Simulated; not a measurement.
# The antisite Li_Sb in Li5SbO5 (C2/m) at charge −3

Aim: the structure, spin and electronic states of Li_Sb in Li5SbO5 (C2/m) with charge −3. The model is a cell of 88 host atoms with 1 Sb taken out and 1 Li put in.

Program: an electronic-structure code. Level of theory: plane-wave PAW DFT, PBEsol; relaxation and single points of a defect supercell at fixed charge in a uniform background. Results are calculated unless marked as measured.

## Step 1: The structure

The cell holds 88 atoms: 41 Li, 7 Sb and 40 O. Cell: a = 10.478 Å, b = 10.478 Å, c = 11.601 Å, α = 107.4°, β = 107.4°, γ = 45.2°. It derives from Li5SbO5 (space group C2/m). Nearest the centre at fractional (0.500, 0.500, 0.500): Li83 at 0.00 Å, O73 at 1.98 Å, O22 at 1.98 Å, O9 at 1.98 Å, O87 at 1.98 Å, O63 at 2.01 Å, O41 at 2.01 Å, Li81 at 2.85 Å. The cell carries charge −3.

As a file:

```xyz
88
Lattice="9.6725 -4.0286 -0.0043 9.6725 4.0286 -0.0043 -3.7619 0.0000 10.9737" Properties=species:S:1:pos:R:3 pbc="T T T"
Li    1.5529    0.0000    3.6041
Li   -0.9405    0.0000    2.7434
Li    5.0423    0.0000    4.7159
Li    2.7493    0.0000    0.7667
Li    6.2387    0.0000    1.8784
Sb    0.0000    0.0000    0.0000
O    -0.1504    0.0000    4.5302
O     4.8363    0.0000   -0.0021
O     6.8633    0.0000    3.7355
O     0.9282    0.0000    1.7471
O     7.9420    0.0000    0.9524
Li   -0.3281    0.0000    9.0909
Li   -2.8214    0.0000    8.2302
Li    3.1614    0.0000   10.2027
Li    0.8683    0.0000    6.2535
Li    4.3578    0.0000    7.3653
Sb   -1.8809    0.0000    5.4868
O    -2.0313    0.0000   10.0170
O     2.9553    0.0000    5.4847
O     4.9824    0.0000    9.2223
O    -0.9527    0.0000    7.2339
O     6.0611    0.0000    6.4392
Li    6.3891    2.0143    3.6020
Li    3.8958    2.0143    2.7413
Li    9.8786    2.0143    4.7137
Li    7.5855    2.0143    0.7645
Li   11.0750    2.0143    1.8763
Sb    4.8363    2.0143   -0.0021
O     4.6858    2.0143    4.5281
O     9.6725    2.0143   -0.0043
O    11.6996    2.0143    3.7333
O     5.7645    2.0143    1.7450
O    12.7783    2.0143    0.9502
Li    4.5082    2.0143    9.0888
Li    2.0149    2.0143    8.2281
Li    7.9977    2.0143   10.2006
Li    5.7046    2.0143    6.2514
Li    9.1941    2.0143    7.3631
Sb    2.9553    2.0143    5.4847
O     2.8049    2.0143   10.0149
O     7.7916    2.0143    5.4826
O     9.8187    2.0143    9.2202
O     3.8836    2.0143    7.2318
O    10.8974    2.0143    6.4371
Li    6.3891   -2.0143    3.6020
Li    3.8958   -2.0143    2.7413
Li    9.8786   -2.0143    4.7137
Li    7.5855   -2.0143    0.7645
Li   11.0750   -2.0143    1.8763
Sb    4.8363   -2.0143   -0.0021
O     4.6858   -2.0143    4.5281
O     9.6725   -2.0143   -0.0043
O    11.6996   -2.0143    3.7333
O     5.7645   -2.0143    1.7450
O    12.7783   -2.0143    0.9502
Li    4.5082   -2.0143    9.0888
Li    2.0149   -2.0143    8.2281
Li    7.9977   -2.0143   10.2006
Li    5.7046   -2.0143    6.2514
Li    9.1941   -2.0143    7.3631
Sb    2.9553   -2.0143    5.4847
O     2.8049   -2.0143   10.0149
O     7.7916   -2.0143    5.4826
O     9.8187   -2.0143    9.2202
O     3.8836   -2.0143    7.2318
O    10.8974   -2.0143    6.4371
Li   11.2254    0.0000    3.5999
Li    8.7321    0.0000    2.7391
Li   14.7149    0.0000    4.7116
Li   12.4218    0.0000    0.7624
Li   15.9112    0.0000    1.8742
Sb    9.6725    0.0000   -0.0043
O     9.5221    0.0000    4.5259
O    14.5088    0.0000   -0.0064
O    16.5359    0.0000    3.7312
O    10.6008    0.0000    1.7428
O    17.6145    0.0000    0.9481
Li    9.3445    0.0000    9.0867
Li    6.8511    0.0000    8.2260
Li   12.8339    0.0000   10.1984
Li   10.5408    0.0000    6.2492
Li   14.0303    0.0000    7.3610
Li    7.7916    0.0000    5.4826
O     7.6412    0.0000   10.0127
O    12.6279    0.0000    5.4804
O    14.6549    0.0000    9.2180
O     8.7198    0.0000    7.2296
O    15.7336    0.0000    6.4349
```

Screening for the image-charge correction: ε∞ = (3.28, 3.42, 3.24), ε0 = principal values (10.17, 11.71, 14.19), from a response run on this crystal (DFPT, PBEsol) at that run's own cell.

The cell's shortest repeat is 8.1 Å.

Spin is on, and the cell's moment is fixed at 1 μB.

## Step 2: Geometry, PBEsol

Random displacements of about 0.05 Å break the site symmetry at the start, so that the relaxation can reach a distorted minimum if there is one. Forces are taken at one point at (¼, ¼, ¼). The cell holds 3 electrons more than the neutral one, with a uniform background that keeps it neutral on the whole. The electron count is odd, so at least one spin is unpaired; this run locks the moment at 1 μB.

File qm3_M1.relax/input.yaml:

```yaml
crystal:
  lattice:
    - [4.83626049, -2.01428815, -0.002135]
    - [4.83626049, 2.01428815, -0.002135]
    - [-1.88092547, 0.0, 5.48682516]
  atoms:
    - { symbol: Li, position: [0.28832333, 0.28832333, 0.65709259] }
    - { symbol: Li, position: [0.0, 0.0, 0.5] }
    - { symbol: Li, position: [0.6885477, 0.6885477, 0.86002782] }
    - { symbol: Li, position: [0.3114523, 0.3114523, 0.13997218] }
    - { symbol: Li, position: [0.71167667, 0.71167667, 0.34290741] }
    - { symbol: Sb, position: [0.0, 0.0, 0.0] }
    - { symbol: O, position: [0.14502679, 0.14502679, 0.82576217] }
    - { symbol: O, position: [0.5, 0.5, 0.0] }
    - { symbol: O, position: [0.84208943, 0.84208943, 0.68146151] }
    - { symbol: O, position: [0.15791057, 0.15791057, 0.31853849] }
    - { symbol: O, position: [0.85497321, 0.85497321, 0.17423783] }
  supercell: [2, 2, 2]
  defects: [{ substitution: { at: 82, symbol: Li } }]
total_charge: -3
basis:
  ecutwfc: 420
  xc_grid: 2
hamiltonian:
  xc: pbesol
kpoints:
  mp_grid: { grid: [1, 1, 1], shift: [0.25, 0.25, 0.25] }
magnetization:
  spin_polarized: true
  initial_magnetization: 1
  spin_locking: { lock_magnetization: hard }
scf:
  occupations: { method: fixed }
  max_iter: 80
output:
  forces: true
  charged_corrections:
    epsilon: [3.28, 3.42, 3.24]
    static_epsilon: [[14.06, 0.0, 0.71], [0.0, 11.71, 0.0], [0.71, 0.0, 10.3]]
relax:
  f_tol: 0.02
  max_steps: 80
  random_displacement: { amplitude: 0.05, seed: 4408 }
checkpoint:
  write: "../qm3_M1.relax.run"
  compress: false
  write_wavefunctions: true
  write_every: 100000
```

Run with:

```sh
$ dft run input.yaml --threads 4 --pin off --max-ram 7536MiB --backend cpu --events-out ev --progress --plain --runs-dir out
```

Numbers of over 12 decimals in the logs are rounded to 6 here.

Log:

```text
[... repeated set-up lines and file paths are left out, and long positions are rounded to six places ...]
Engine: dft, aarch64-unknown-linux-gnu
Pseudopotentials: kind: paw
Pseudopotential: Li, paw, valence charge 3, recommended cutoff 420 eV (normal), Li.paw
Pseudopotential: Sb, paw, valence charge 15, recommended cutoff 420 eV (normal), Sb.paw
Pseudopotential: O, paw, valence charge 6, recommended cutoff 420 eV (normal), O.paw
Functional definition: PBEsol
  exchange = pbesol_x
  correlation = pbesol_c
Crystal: 88 atoms, lattice volume = 855.080 Å³
Basis set: ecut = 420 eV, 16739 PW (Γ), exchange–correlation on 144×144×160 points (8 copies of the dense FFT grid, shifted against one another)
Bands: 324, of which v1, the nominal top of the filled ones, is band 236 counted from 1 (235 counted from 0)
Symmetry: 1 space group operations
k-points: 1
Non-local potential: Li, projectors of the file, l = 0: 3, l = 1: 2, l = 2: 1
Non-local potential: Sb, projectors of the file, l = 0: 2, l = 1: 2, l = 2: 2, l = 3: 2
Non-local potential: O, projectors of the file, l = 0: 2, l = 1: 2, l = 2: 1
PAW form: soft (Blöchl's): semilocal exchange-correlation on the pseudo side does not see the compensation charge
PAW frozen core: Sb, regenerated for the run's functional, and the local potential with it (the file was generated under x = pbe(κ = 0.804, μ = 0.219515), c = pbe(β = 0.066725))
PAW frozen core: O, regenerated for the run's functional, and the local potential with it (the file was generated under x = pbe(κ = 0.804, μ = 0.219515), c = pbe(β = 0.066725))
PAW one-centre angular grid: Li, 110 points (default); XC on 64 Gauss nodes
PAW one-centre angular grid: Sb, 590 points (default); XC on 64 Gauss nodes
PAW one-centre angular grid: O, 110 points (default); XC on 64 Gauss nodes
Initial density: superposition of atomic densities (chi_scale 0.1, normalization cell, long waves kept (reshape's long-wave potential 0.23 eV rms))
Starting moments: Σ|m| = 1 μB on 88 of 88 sites
Initial wavefunctions: pseudopotential atomic-orbital guess
Functional: x = pbesol(κ = 0.804, μ = 0.123457), c = pbesol(β = 0.046)
SCF iter   1: F=—  HF=-75671.654621 eV  |F-HF|=—  |Δ(HF+E_count)|=         —  Δρ=3.78e-2 (↑3.37e-2 ↓3.78e-2)  dr2=6.51e1  dr2_m=4.98e-1  M=1.000 μB ∫|m|=1.043 μB  β_m=0.30  ethr=3.10e-3  ⟨swp⟩=5.0  Hψ=2000  notcnv=0  defer=172
preconditioner: auto → Resta (q_TF=auto, 2.470 Å⁻¹)  ε∞=3.1  [insulator: Δε(μ)=0.360 eV  Ē_g=15.473 eV  n_scr=210 (ndim 8)  ℏωp=22.7 eV  f_vac=0.000  ε∞_Penn≈3.1]
spin=Collinear: Resta preconditioning applied to the charge; magnetization (m = ρ↑ − ρ↓) channel mixes plain (no charge-response kernel on spin).
SCF iter   2: F=—  HF=-75659.934200 eV  |F-HF|=—  |Δ(HF+E_count)|=    1.17e1  Δρ=2.49e-2 (↑2.29e-2 ↓2.49e-2)  dr2=2.55e1  dr2_m=1.79e-1  M=1.000 μB ∫|m|=1.046 μB  β_m=0.47  ethr=3.10e-3  ⟨swp⟩=2.0  Hψ=849  notcnv=0  defer=170
SCF iter   3: F=—  HF=-75654.918123 eV  |F-HF|=—  |Δ(HF+E_count)|=    5.02e0  Δρ=2.54e-2 (↑1.37e-2 ↓2.54e-2)  dr2=1.51e1  dr2_m=4.69e-1  M=1.000 μB ∫|m|=1.116 μB  β_m=0.43  ethr=3.10e-3  ⟨swp⟩=3.0  Hψ=914  notcnv=0  defer=170
SCF iter   4: F=—  HF=-75653.085773 eV  |F-HF|=—  |Δ(HF+E_count)|=    1.83e0  Δρ=1.58e-2 (↑5.07e-3 ↓1.58e-2)  dr2=3.00e0  dr2_m=3.88e-1  M=1.000 μB ∫|m|=1.181 μB  β_m=0.47  ethr=3.10e-3  ⟨swp⟩=2.0  Hψ=923  notcnv=0  defer=171
SCF iter   5: F=—  HF=-75652.925706 eV  |F-HF|=—  |Δ(HF+E_count)|=   1.60e-1  Δρ=1.48e-2 (↑5.59e-3 ↓1.48e-2)  dr2=3.26e0  dr2_m=3.82e-1  M=1.000 μB ∫|m|=1.176 μB  β_m=0.46  ethr=6.37e-4  ⟨swp⟩=2.0  Hψ=826  notcnv=0  defer=173
SCF iter   6: F=—  HF=-75652.970706 eV  |F-HF|=—  |Δ(HF+E_count)|=   4.50e-2  Δρ=1.48e-2 (↑4.23e-3 ↓1.48e-2)  dr2=3.38e0  dr2_m=3.45e-1  M=1.000 μB ∫|m|=1.195 μB  β_m=0.39  ethr=6.37e-4  ⟨swp⟩=2.0  Hψ=822  notcnv=0  defer=173
SCF iter   7: F=—  HF=-75652.758450 eV  |F-HF|=—  |Δ(HF+E_count)|=   2.12e-1  Δρ=1.07e-2 (↑1.66e-3 ↓1.07e-2)  dr2=1.55e0  dr2_m=2.10e-1  M=1.000 μB ∫|m|=1.214 μB  β_m=0.43  ethr=6.37e-4  ⟨swp⟩=2.0  Hψ=592  notcnv=0  defer=168
SCF iter   8: F=—  HF=-75652.776912 eV  |F-HF|=—  |Δ(HF+E_count)|=   1.85e-2  Δρ=1.13e-2 (↑1.65e-3 ↓1.13e-2)  dr2=1.33e0  dr2_m=2.14e-1  M=1.000 μB ∫|m|=1.218 μB  β_m=0.32  ethr=3.30e-4  ⟨swp⟩=2.0  Hψ=711  notcnv=0  defer=170
SCF iter   9: F=—  HF=-75652.728513 eV  |F-HF|=—  |Δ(HF+E_count)|=   4.84e-2  Δρ=8.03e-3 (↑8.28e-4 ↓8.03e-3)  dr2=7.44e-1  dr2_m=1.19e-1  M=1.000 μB ∫|m|=1.214 μB  β_m=0.32  ethr=2.82e-4  ⟨swp⟩=1.5  Hψ=578  notcnv=0  defer=168
SCF iter  10: F=—  HF=-75652.770292 eV  |F-HF|=—  |Δ(HF+E_count)|=   4.18e-2  Δρ=1.33e-2 (↑7.20e-4 ↓1.33e-2)  dr2=1.65e0  dr2_m=3.28e-1  M=1.000 μB ∫|m|=1.244 μB  β_m=0.30  ethr=1.58e-4  ⟨swp⟩=2.0  Hψ=507  notcnv=0  defer=168  recentre
SCF iter  11: F=—  HF=-75652.712923 eV  |F-HF|=—  |Δ(HF+E_count)|=   5.74e-2  Δρ=4.36e-3 (↑5.19e-4 ↓4.36e-3)  dr2=1.71e-1  dr2_m=3.72e-2  M=1.000 μB ∫|m|=1.215 μB  β_m=0.33  ethr=1.58e-4  ⟨swp⟩=2.0  Hψ=499  notcnv=0  defer=168
SCF iter  12: F=—  HF=-75652.731192 eV  |F-HF|=—  |Δ(HF+E_count)|=   1.83e-2  Δρ=1.22e-2 (↑5.62e-4 ↓1.22e-2)  dr2=1.34e0  dr2_m=2.84e-1  M=1.000 μB ∫|m|=1.242 μB  β_m=0.25  ethr=3.64e-5  ⟨swp⟩=2.0  Hψ=714  notcnv=0  defer=171  recentre
SCF iter  13: F=—  HF=-75652.719771 eV  |F-HF|=—  |Δ(HF+E_count)|=   1.14e-2  Δρ=3.56e-3 (↑2.78e-4 ↓3.56e-3)  dr2=1.14e-1  dr2_m=2.50e-2  M=1.000 μB ∫|m|=1.232 μB  β_m=0.25  ethr=3.64e-5  ⟨swp⟩=2.0  Hψ=701  notcnv=0  defer=168
SCF iter  14: F=—  HF=-75652.719867 eV  |F-HF|=—  |Δ(HF+E_count)|=   9.56e-5  Δρ=3.35e-3 (↑2.24e-4 ↓3.35e-3)  dr2=1.11e-1  dr2_m=2.22e-2  M=1.000 μB ∫|m|=1.235 μB  β_m=0.24  ethr=2.42e-5  ⟨swp⟩=1.0  Hψ=480  notcnv=0  defer=170
SCF iter  15: F=—  HF=-75652.718510 eV  |F-HF|=—  |Δ(HF+E_count)|=   1.36e-3  Δρ=3.05e-3 (↑1.70e-4 ↓3.05e-3)  dr2=5.85e-2  dr2_m=1.84e-2  M=1.000 μB ∫|m|=1.224 μB  β_m=0.29  ethr=2.36e-5  ⟨swp⟩=1.0  Hψ=480  notcnv=0  defer=169
SCF iter  16: F=—  HF=-75652.719939 eV  |F-HF|=—  |Δ(HF+E_count)|=   1.43e-3  Δρ=2.19e-3 (↑2.09e-4 ↓2.19e-3)  dr2=4.25e-2  dr2_m=9.35e-3  M=1.000 μB ∫|m|=1.228 μB  β_m=0.48  ethr=1.24e-5  ⟨swp⟩=2.5  Hψ=602  notcnv=0  defer=168
SCF iter  17: F=—  HF=-75652.722212 eV  |F-HF|=—  |Δ(HF+E_count)|=   2.27e-3  Δρ=5.59e-3 (↑3.14e-4 ↓5.59e-3)  dr2=2.87e-1  dr2_m=6.03e-2  M=1.000 μB ∫|m|=1.226 μB  β_m=0.34  ethr=9.03e-6  ⟨swp⟩=2.0  Hψ=732  notcnv=0  defer=173  recentre
SCF iter  18: F=—  HF=-75652.719089 eV  |F-HF|=—  |Δ(HF+E_count)|=   3.12e-3  Δρ=1.27e-3 (↑8.79e-5 ↓1.27e-3)  dr2=1.37e-2  dr2_m=3.31e-3  M=1.000 μB ∫|m|=1.231 μB  β_m=0.29  ethr=9.03e-6  ⟨swp⟩=2.0  Hψ=593  notcnv=0  defer=168
[...]
SCF iter   2: F=—  HF=-75657.192627 eV  |F-HF|=—  |Δ(HF+E_count)|=   2.53e-4  Δρ=5.58e-4 (↑4.29e-4 ↓5.58e-4)  dr2=4.44e-3  dr2_m=2.25e-4  M=1.000 μB ∫|m|=1.124 μB  β_m=0.46  ethr=1.29e-6  ⟨swp⟩=1.0  Hψ=664  notcnv=0  defer=173
SCF iter   3: F=—  HF=-75657.193422 eV  |F-HF|=—  |Δ(HF+E_count)|=   7.96e-4  Δρ=1.59e-3 (↑2.76e-4 ↓1.59e-3)  dr2=3.27e-2  dr2_m=4.38e-3  M=1.000 μB ∫|m|=1.124 μB  β_m=0.21  ethr=9.43e-7  ⟨swp⟩=2.0  Hψ=731  notcnv=0  defer=165  recentre
SCF iter   4: F=—  HF=-75657.192482 eV  |F-HF|=—  |Δ(HF+E_count)|=   9.40e-4  Δρ=4.16e-4 (↑2.14e-4 ↓4.16e-4)  dr2=2.53e-3  dr2_m=2.21e-4  M=1.000 μB ∫|m|=1.123 μB  β_m=0.25  ethr=9.43e-7  ⟨swp⟩=2.0  Hψ=731  notcnv=0  defer=165
SCF iter   5: F=—  HF=-75657.192355 eV  |F-HF|=—  |Δ(HF+E_count)|=   1.28e-4  Δρ=9.56e-5 (↑5.47e-5 ↓9.56e-5)  dr2=1.47e-4  dr2_m=1.06e-5  M=1.000 μB ∫|m|=1.123 μB  β_m=0.27  ethr=5.37e-7  ⟨swp⟩=2.0  Hψ=497  notcnv=0  defer=165
SCF iter   6: F=—  HF=-75657.192375 eV  |F-HF|=—  |Δ(HF+E_count)|=   2.08e-5  Δρ=1.08e-4 (↑4.04e-5 ↓1.08e-4)  dr2=1.61e-4  dr2_m=1.72e-5  M=1.000 μB ∫|m|=1.123 μB  β_m=0.27  ethr=3.12e-8  ⟨swp⟩=2.0  Hψ=729  notcnv=0  defer=165
SCF iter   7: F=—  HF=-75657.192368 eV  |F-HF|=—  |Δ(HF+E_count)|=   7.58e-6  Δρ=3.09e-5 (↑2.99e-5 ↓3.09e-5)  dr2=1.10e-5  dr2_m=1.48e-7  M=1.000 μB ∫|m|=1.123 μB  β_m=0.52  ethr=3.12e-8  ⟨swp⟩=2.0  Hψ=495  notcnv=0  defer=165
SCF iter   8: F=—  HF=-75657.191741 eV  |F-HF|=—  |Δ(HF+E_count)|=   6.27e-4  Δρ=8.50e-6 (↑7.14e-6 ↓8.50e-6)  dr2=9.80e-7  dr2_m=3.54e-8  M=1.000 μB ∫|m|=1.123 μB  β_m=0.54  ethr=2.33e-9  ⟨swp⟩=2.0  Hψ=775  notcnv=0  defer=165
SCF iter   9: F=—  HF=-75657.191741 eV  |F-HF|=—  |Δ(HF+E_count)|=   8.23e-7  Δρ=3.84e-6 (↑2.34e-6 ↓3.84e-6)  dr2=2.10e-7  dr2_m=1.86e-8  M=1.000 μB ∫|m|=1.123 μB  β_m=0.71  ethr=2.08e-10  ⟨swp⟩=2.0  Hψ=767  notcnv=0  defer=165
SCF iter  10: F=—  HF=-75657.191742 eV  |F-HF|=—  |Δ(HF+E_count)|=   1.35e-7  Δρ=2.12e-6 (↑1.78e-6 ↓2.12e-6)  dr2=1.10e-7  dr2_m=2.20e-9  M=1.000 μB ∫|m|=1.123 μB  β_m=0.61  ethr=2.12e-11  ⟨swp⟩=3.0  Hψ=1446  notcnv=0
SCF iter  11: F=—  HF=-75657.191742 eV  |F-HF|=—  |Δ(HF+E_count)|=   3.13e-8  Δρ=8.91e-6 (↑9.30e-7 ↓8.91e-6)  dr2=1.02e-6  dr2_m=1.40e-7  M=1.000 μB ∫|m|=1.123 μB  β_m=0.39  ethr=2.12e-11  ⟨swp⟩=3.0  Hψ=1435  notcnv=0  recentre
SCF iter  12: F=-75657.191742 eV  HF=-75657.191742 eV  |F-HF|=5.60e-9  |Δ(HF+E_count)|=   3.47e-8  Δρ=6.08e-7 (↑4.88e-7 ↓6.08e-7)  dr2=7.16e-9  dr2_m=3.72e-10  M=1.000 μB ∫|m|=1.123 μB  ethr=2.12e-11  ⟨swp⟩=1.0  Hψ=1386  notcnv=0
SCF 8 converged in 12 iterations: F = -75657.191742 eV  dr2 = 7.16e-9
relax step   8: F+E_penalty+E_count = -75657.19174151 eV  Δ(F+E_penalty+E_count) = -1.481e-3 eV  max|allowed force component| = 1.285e-2 eV/Å  Δτ_max = 0.0230 Å  (12 SCF iters, accepted)
NSCF: frozen V_eff on 1 k-points
the band table was solved once a step of the walk had ended and its energy, with any forces and stress, was formed, with the checks that follow a solve (2968 applications of the Hamiltonian). They found nothing against the state; [...]
SCF converged after 12 iterations
Stability checked in part: among states of this total moment the steps that led to this state did not find it unstable. No probe was made; neither looks for a lower state of another moment (fixed_total_moment; see scf.lower_state_search)
Magnetization: 1.0000 μB (236.0000 up, 235.0000 down)
Absolute magnetization: 1.1235 μB (∫|ρ↑−ρ↓|, with the PAW one-centre terms)
Spin contamination: 0.0030 ħ² per cell (⟨S²⟩ above its minimum at these occupations)
Per-site moments (μB) at R_I (Å): [(-1.205888701100805e-5, 0.769889), (-7.211726668687147e-6, 0.783071), (-0.00138648, 0.776794), [... 85 left out ...]
Free energy (F): -75657.191742 eV
Harris-Foulkes:  -75657.191742 eV  (|F-HF|=5.60e-9)
Internal energy: -75657.191742 eV  (E = F + TS)
E sigma→0 (E₀):  -75657.191742 eV
Fermi energy:    5.271367 (↑ 5.120660, ↓ 5.271367) eV
--- Per-component energies (eV) ---
  E_band       = -5073.228371
  E_kinetic    = 9475.553194
  E_local      = -34700.661961  (includes V_loc(G=0)·N_el)
  E_nonlocal   = 3201.933464
  E_hartree    = 13752.944172
  E_xc         = -4377.772180
  E_vxc        = -5070.595797  (∫ρ·V_xc dr)
  E_paw        = -38469.589830  (= ΣΔE_a)
  E_vpaw       = -5485.448097  (= ΣTr[D̂ρ^β])
  E_aug_tail   = 0.098534  (compensation charges beyond the density's cutoff)
  E_ewald      = -24543.431650
  E_core_change = 3.734515  (= ΣΔE_core)
  E_smearing   = -0.000000  (= −TS)
  E_closure    = 0.000000  (closes the sum)
  E_deformation_potential = -48.450547  (in the stress; not in F)
  Σ components = -75657.191742   (vs F -75657.191742, Δ=0.00e0)
--- Forces (eV/Å), atoms counted from 1 ---
  atom   1  Li    -0.00124218    -0.00151129     0.00143219
  atom   2  Li    -0.00430073    -0.00092377    -0.00135390
  atom   3  Li    -0.00063241    -0.00938675     0.00729548
  [... 5 atoms left out ...]
  atom   9  O      0.00312829     0.00172444    -0.00386234
  [... 12 atoms left out ...]
  atom  22  O      0.00394272    -0.00328299     0.00408514
  [... 18 atoms left out ...]
  atom  41  O      0.00069454     0.01250076     0.00017454
  [... 21 atoms left out ...]
  atom  63  O     -0.00193541    -0.01285341    -0.00192949
  [... 4 atoms left out ...]
  atom  68  Li     0.00114089    -0.00451173    -0.00510481
  [... 4 atoms left out ...]
  atom  73  O     -0.00452388     0.00329222    -0.00246150
  [... 7 atoms left out ...]
  atom  81  Li     0.00229330     0.00229789    -0.00791654
  [... 1 atom left out ...]
  atom  83  Li     0.00053750     0.00083308    -0.00023234
  [... 3 atoms left out ...]
  atom  87  O     -0.00425511     0.00144634     0.00409692
  [... 1 atom left out ...]
  max |Σ_I F_I| component: 5.48e-6 eV/Å
--- Charged-cell corrections in eV (Makov–Payne, q = -3.000 e, ε = [[14.060, 0.000, 0.710], [0.000, 11.710, 0.000], [0.710, 0.000, 10.300]]) ---
  F (periodic)     = -75657.191742  (uncorrected; the corrections below are reported, never added to it)
  E_corr1          = +1.567127  (monopole, q²α_M/2ε̄L, of the cell on which ε is isotropic)
  F Makov-Payne    = -75655.624614  (F + E_corr1; no measured alignment; for a localised charge, not one spread in a band: unchecked)
  no potential alignment in this run, which stands beside a crystal: run the host's input off dft write-host-input, and read the two finished runs by dft place-levels (neither reads a slab, a wire or a sheet, whose cell leaves a vacuum)
--- Band table (eV) ---
  k-point 0 ↑: bands = ["-38.1967", "-38.1957", "-38.1467", "-38.1456", [... 316 left out ...] "17.0344", "17.0818", "17.1097", "17.1485"]
  k-point 0 ↓: bands = ["-38.1968", "-38.1957", "-38.1467", "-38.1456", [... 316 left out ...] "17.0535", "17.0885", "17.1168", "17.1616"]
--- Relaxed structure (8 steps of the walk, 8 accepted, 0 SCFs on fresh bases) ---
  F+E_penalty+E_count = -75657.19174151 eV   max|allowed force component| = 1.285e-2 eV/Å
  atoms:
    - { symbol: Li, position: [0.142784, 0.140938, 0.328821] }
    - { symbol: Li, position: [0.003952, -0.006010, 0.254721] }
    - { symbol: Li, position: [0.358638, 0.357817, 0.436931] }
    [... 5 atoms left out ...]
    - { symbol: O, position: [0.414311, 0.413234, 0.330345] }
    [... 12 atoms left out ...]
    - { symbol: O, position: [0.426473, 0.425277, 0.598534] }
    [... 18 atoms left out ...]
    - { symbol: O, position: [0.242507, 0.757610, 0.500538] }
    [... 21 atoms left out ...]
    - { symbol: O, position: [0.759025, 0.241237, 0.500393] }
    [... 4 atoms left out ...]
    - { symbol: Li, position: [0.489113, 0.493980, 0.269461] }
    [... 4 atoms left out ...]
    - { symbol: O, position: [0.575021, 0.573622, 0.402330] }
    [... 7 atoms left out ...]
    - { symbol: Li, position: [0.642648, 0.641300, 0.563932] }
    [... 1 atom left out ...]
    - { symbol: Li, position: [0.500775, 0.499400, 0.500445] }
    [... 3 atoms left out ...]
    - { symbol: O, position: [0.587243, 0.585664, 0.670485] }
    [... 1 atom left out ...]
```

Run time: 5.2 min. Hardware: 4 threads of Arm Neoverse V2, shared host; peak memory 3.2 GiB.

(Part 1 of 2 ends here.)

[Logs are printed without paths, hosts, clocks, repeated set-up lines and the standing remarks that a program may print on its own settings, such as how far it seeks lower states.]

[Hosts, paths, dates, database ids (printed as entryN), source tags and the programs' standing remarks are cut or masked in the printed files.]

[A defect's name tells the site on which it was built; relaxed atoms can leave that site.]

[For some hosts the program warned that the k-mesh of the response run may be too coarse for force constants and the static dielectric constant; such warnings are not shown here.]
